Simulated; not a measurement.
# B_O (0) in a 80-atom cell of Al2O3 (R-3c), part 2 of 2

Wanted: the geometry of B_O at charge 0 in Al2O3 (R-3c), and the states that it brings. We take a cell of 80 host atoms with 1 O taken out and 1 B put in.

Plane-wave PAW DFT, PBEsol; relaxation and single points of a defect supercell.

So far: The starting structure; Relaxing the atoms, PBEsol.

## (3) Levels and charges at this geometry

Level of this step: plane-wave PAW DFT, PBEsol; single point of a neutral defect supercell on the structure relaxed with PBEsol; PAW set soft_1.

Defect states can disperse in a cell of this size, so the energy is taken again at a 2×2×2 shifted mesh, on the relaxed structure. This run also reports how far each state near the gap is spread, and the spin density at the nuclei.

The sampling is now a 2×2×2 shifted mesh.

Contents of q0_M1.point/input.yaml:

```yaml
crystal:
  checkpoint: "../q0_M1.relax.run"
  host: checkpoint
basis:
  ecutwfc: 420
  xc_grid: 2
hamiltonian:
  xc: pbesol
  pseudopotentials: { kind: paw, paw: { folder: soft_1 }, xc_functional: pbe }
kpoints:
  mp_grid: { grid: [2, 2, 2], shift: [0.5, 0.5, 0.5] }
magnetization:
  spin_polarized: true
  initial_magnetization: 1
  spin_locking: { lock_magnetization: hard }
scf:
  occupations: { method: fermi_dirac, width: 0.01 }
  max_iter: 60
output:
  forces: true
  eigenvalues: true
  charged_corrections:
    epsilon: [3.29, 3.29, 3.26]
    static_epsilon: [9.66, 9.66, 11.75]
    defect_position: [0.625, 0.277916, 0.472084]
  eigenstates: { localisation: true }
  populations: true
  efg: {}
checkpoint:
  read: "../q0_M1.relax.run"
  write: "../q0_M1.point.run"
  compress: false
  write_wavefunctions: false
  write_every: 100000
```

Started as:

```bash
> dft run input.yaml --threads 4 --pin off --max-ram 7536MiB --backend cpu --events-out ev --progress --plain --runs-dir out
```

Numbers of over 12 decimals in the logs are rounded to 6 here.

The program printed:

```text
[...]
crystal.checkpoint: the structure is that of <dir>, a `relax` run, at its step 6: its result, under pbesol at a charge of 0 e; 80 atoms read, 0 with a starting moment; crystal.structure_sha256 for this input is
[...]
Crystal: 80 atoms, lattice volume = 684.717 Å³
Basis set: ecut = 420 eV, 13355 PW (Γ), exchange–correlation on 144×144×144 points (8 copies of the dense FFT grid, shifted against one another)
Bands: 271, of which v1, the nominal top of the filled ones, is band 191 counted from 1 (190 counted from 0)
Symmetry: 1 space group operations
[...]
k-points: 4 of 8 (time reversal used)
[...]
Stability of the state it starts from, as read at its close in the collinear treatment: not read negative (Ritz values of 1 − χ₀K, real part plus size of imaginary part, from 0.78 to 1.1, by its mixing steps under no symmetry); [...]
Starting moments: Σ|m| = 1 μB on 80 of 80 sites; this step starts from the density that it was given
[...]
iter 1 solved again at ethr=3.80e-7 eV; its pass at ethr=3.10e-3 eV (dr2=1.45e-3 eV) is discarded
[...]
SCF iter   7: F=-43414.139891 eV  HF=-43414.139891 eV  |F-HF|=3.51e-9  |Δ(HF+E_count)|=   1.21e-8  Δρ=6.51e-7 (↑6.51e-7 ↓6.25e-7)  dr2=7.00e-9  dr2_m=1.69e-10  M=1.000 μB ∫|m|=1.065 μB  ethr=9.93e-12  ⟨swp⟩=3.0  Hψ=4753  notcnv=0
SCF 1 converged in 7 iterations: F = -43414.139891 eV  dr2 = 7.00e-9
[...]
SCF converged after 7 iterations
[...]
Magnetization: 1.0000 μB (191.0000 up, 190.0000 down)
Absolute magnetization: 1.0675 μB (∫|ρ↑−ρ↓|, with the PAW one-centre terms)
[...]
Per-site moments (μB) at R_I (Å): [(4.411146596567351e-5, 0.755275), (0.00798889, 0.762093), (-1.3759930981517499e-5, 0.766049), [... 77 left out ...]
Free energy (F): -43414.139891 eV
[...]
Internal energy: -43414.139891 eV  (E = F + TS)
E sigma→0 (E₀):  -43414.139891 eV
Fermi energy:    10.705981 (↑ 10.761906, ↓ 10.674600) eV
[...]
--- Forces (eV/Å), atoms counted from 1 ---
  atom   1  Al    -0.00441495    -0.00454043    -0.00065507
  atom   2  Al    -0.01991523    -0.01671192     0.01149126
  [... 13 atoms left out ...]
  atom  16  O     -0.00055555     0.00164452    -0.01240491
  [... 1 atom left out ...]
  atom  18  O      0.00030759     0.02443381     0.01063337
  [... 22 atoms left out ...]
  atom  41  Al     0.02438687     0.01116215    -0.01298878
  [... 3 atoms left out ...]
  atom  45  O     -0.00550055    -0.00202733     0.00153338
  [... 3 atoms left out ...]
  atom  49  B     -0.02172592     0.03911330     0.00016468
  [... 3 atoms left out ...]
  atom  53  Al     0.00830650    -0.02561499     0.00125914
  atom  54  Al     0.01738182    -0.02008671    -0.00121903
  [... 2 atoms left out ...]
  atom  57  O      0.00490329     0.00384832    -0.00169048
  [... 22 atoms left out ...]
  atom  80  O     -0.00125911     0.00162380     0.01197966
  max |Σ_I F_I| component: 1.35e-6 eV/Å
--- PAW observables at the nuclei: V_zz in 10²¹ V/m², potentials from the cell's mean, atoms counted from 1 ---
  [... 2 lines on atoms farther from the defect left out ...]
  atom   2  Al V_zz =    -4.709724   η = 0.1765   by run symmetry: allowed
            electrostatic potential = -1232.739716 V   contact ρ = 10083.847825 e/Å³   contact ρ_s (e/Å³): all electrons +0.291239, valence +0.292550
  [... 26 lines on atoms farther from the defect left out ...]
  atom  16  O  V_zz =    -3.285533   η = 0.5931   by run symmetry: allowed
[...]
atom  18  O  V_zz =    -3.329066   η = 0.6226   by run symmetry: allowed
[...]
atom  41  Al V_zz =    -4.700249   η = 0.1767   by run symmetry: allowed
[...]
atom  45  O  V_zz =    -3.747955   η = 0.7279   by run symmetry: allowed
[...]
atom  49  B  V_zz =    +5.692571   η = 0.8740   by run symmetry: allowed
[...]
atom  53  Al V_zz =    -1.380935   η = 0.8653   by run symmetry: allowed
[...]
atom  54  Al V_zz =    -1.388755   η = 0.8593   by run symmetry: allowed
[...]
atom  57  O  V_zz =    -3.747150   η = 0.7291   by run symmetry: allowed
[...]
atom  80  O  V_zz =    -3.283894   η = 0.5949   by run symmetry: allowed
[...]
--- Band table (eV; the first three rows and the last of 8) ---
[...]
[... further k-points left out ...]
--- Löwdin populations: 80 sites ---
  site symbol       q [e]    m [muB]
     0     Al      1.7377     0.0005
     1     Al      1.8577     0.0181
  [... 13 atoms left out ...]
    15      O      6.7678     0.0450
  [... 1 atom left out ...]
    17      O      6.7833     0.0003
  [... 22 atoms left out ...]
    40     Al      1.8576     0.0183
  [... 3 atoms left out ...]
    44      O      6.7451     0.0025
  [... 3 atoms left out ...]
    48      B      3.6139     0.6656
  [... 3 atoms left out ...]
    52     Al      1.7896     0.0292
    53     Al      1.7896     0.0291
  [... 2 atoms left out ...]
    56      O      6.7450     0.0025
  [... 22 atoms left out ...]
    79      O      6.7678     0.0449
  spilling = 0.007914 (of n_electrons = 381.000000)
```

Wall time 2.3 min (4 threads of Arm Neoverse V1, shared host); peak memory 3.9 GiB; 9 min of CPU time.

Under PBEsol at a 2×2×2 shifted mesh the largest force component on this structure is 0.04 eV/Å.

From eigenstates.tsv, first k-point; energies on the run's zero. The participation number counts the atoms that a state is spread over, of 80; bands count from 0.

```csv
spin,band,energy (eV),occupation,participation,largest share on,share
down,184,7.255,1.00,40.0,O26,0.04
down,185,7.264,1.00,39.3,O47,0.06
down,186,7.375,1.00,45.8,O15,0.04
down,187,7.431,1.00,43.9,O16,0.05
down,188,7.475,1.00,26.1,B49,0.12
down,189,10.093,1.00,4.3,B49,0.46
down,190,11.310,0.00,3.9,B49,0.48
down,191,11.733,0.00,3.1,B49,0.56
down,192,14.011,0.00,77.9,O39,0.02
down,193,15.436,0.00,77.4,O19,0.02
down,194,16.381,0.00,66.3,Al12,0.03
up,185,7.247,1.00,40.6,O46,0.05
up,186,7.344,1.00,39.1,O15,0.06
up,187,7.397,1.00,39.0,O18,0.06
up,188,7.422,1.00,43.7,O16,0.05
up,189,9.850,1.00,4.3,B49,0.46
up,190,10.155,1.00,3.8,B49,0.49
up,191,11.394,0.00,3.0,B49,0.56
up,192,14.000,0.00,78.0,O39,0.02
up,193,15.428,0.00,77.5,O19,0.02
up,194,16.376,0.00,66.9,Al12,0.03
up,195,16.475,0.00,65.7,Al11,0.03
```

Under PBEsol at the first k-point of a 2×2×2 shifted mesh, the highest filled state is spin up, spread over 4 of 80 atoms, and the lowest empty one, 1.15 eV above it, is spin down, spread over 4 of 80 atoms.

Löwdin populations of the atoms near the centre, and their excess over far atoms of the same element, which can also hold differences between inequivalent host sites (the log counts sites from 0):

```csv
atom,distance from the centre (Å),electrons,excess
B49,0.16,3.614,-
Al53,2.03,1.790,0.046
Al54,2.04,1.790,0.046
Al2,2.05,1.858,0.114
Al41,2.05,1.858,0.114
O80,2.58,6.768,-0.006
O16,2.58,6.768,-0.006
O45,2.61,6.745,-0.029
```

The largest moments in the atoms' spheres: B49 0.32, O16 0.04, O80 0.04, O50 0.03, O26 0.03, O65 0.02 μB.

Contact couplings A = (2/3) μ0 ge μB gN μN ρs / (2S h), for each element's most abundant magnetic isotope:

```csv
atom,isotope,distance from the centre (Å),contact spin density (e/Å³),A (MHz)
Al53,27Al,2.03,0.546,94.3
Al54,27Al,2.04,0.545,94.1
Al41,27Al,2.05,0.295,50.9
Al2,27Al,2.05,0.291,50.3
O16,17O,2.58,0.364,-32.7
O80,17O,2.58,0.363,-32.6
B49,11B,0.16,0.113,23.9
O50,17O,2.91,0.227,-20.4
O26,17O,2.92,0.226,-20.3
O65,17O,2.81,0.115,-10.3
```

From the caveats of place-levels on the PBEsol run of this state at a 2×2×2 shifted mesh, each cut to its opening words:

- charge 0 (1 μB): its displacements don't fall off away from the defect: farther atoms stand 0.018 Å off the host's places

## (4) Results

| Property | Result |
| --- | --- |
| charge | 0 |
| total moment | 1.00 μB, locked in the input |
| energy gained in the first finished relaxation of this state as set up | 2.74 eV, from the randomly displaced start |
| largest displacement from the ideal sites | 0.20 Å |
| neighbours of B49 | Al 1.98, Al 1.98, Al 2.15, Al 2.15, O 2.66, O 2.66, O 2.71, O 2.71, O 2.71, O 2.72 Å |
| move of B49 off its site | 0.16 Å |
| highest filled state at the first k-point | spin up, spread over 4 of 80 atoms |
| lowest empty state at the first k-point | 1.15 eV above it, spin down, spread over 4 of 80 atoms |
| largest contact hyperfine coupling | 94 MHz (27Al, Al53) |

What this shows: At charge 0 the cell relaxes by 2.74 eV from its start (a figure that depends in part on that start) in its first finished relaxation; after the last one (PBEsol) atoms stand up to 0.20 Å from the ideal sites; at the first k-point the highest filled state is spread over 4 of 80 atoms and the lowest empty one lies 1.15 eV above it. place-levels (PBEsol) holds charge 0 at 1 μB (lowest) and 3 μB (0.46 eV over the lowest), and puts (+1/0) at 3.88 eV (no change of the lowest state) and (0/−1) at 3.80 eV (no change of the lowest state) above the valence top, with a gap of 6.04 eV. The energy fell by 2.738 eV from the randomly displaced start; against the sites as typed, Al2 ends farthest off, by 0.20 Å, once the mean shift is taken out. Limits: PBEsol makes the gap too small and tends to spread out bound carriers.

[Logs are printed without paths, hosts, clocks, repeated set-up lines and the standing remarks that a program may print on its own settings, such as how far it seeks lower states.]

[Hosts, paths, dates, database ids (printed as entryN), source tags and the programs' standing remarks are cut or masked in the printed files.]

[A defect's name tells the site on which it was built; relaxed atoms can leave that site.]

[For some hosts the program warned that the k-mesh of the response run may be too coarse for force constants and the static dielectric constant; such warnings are not shown here.]
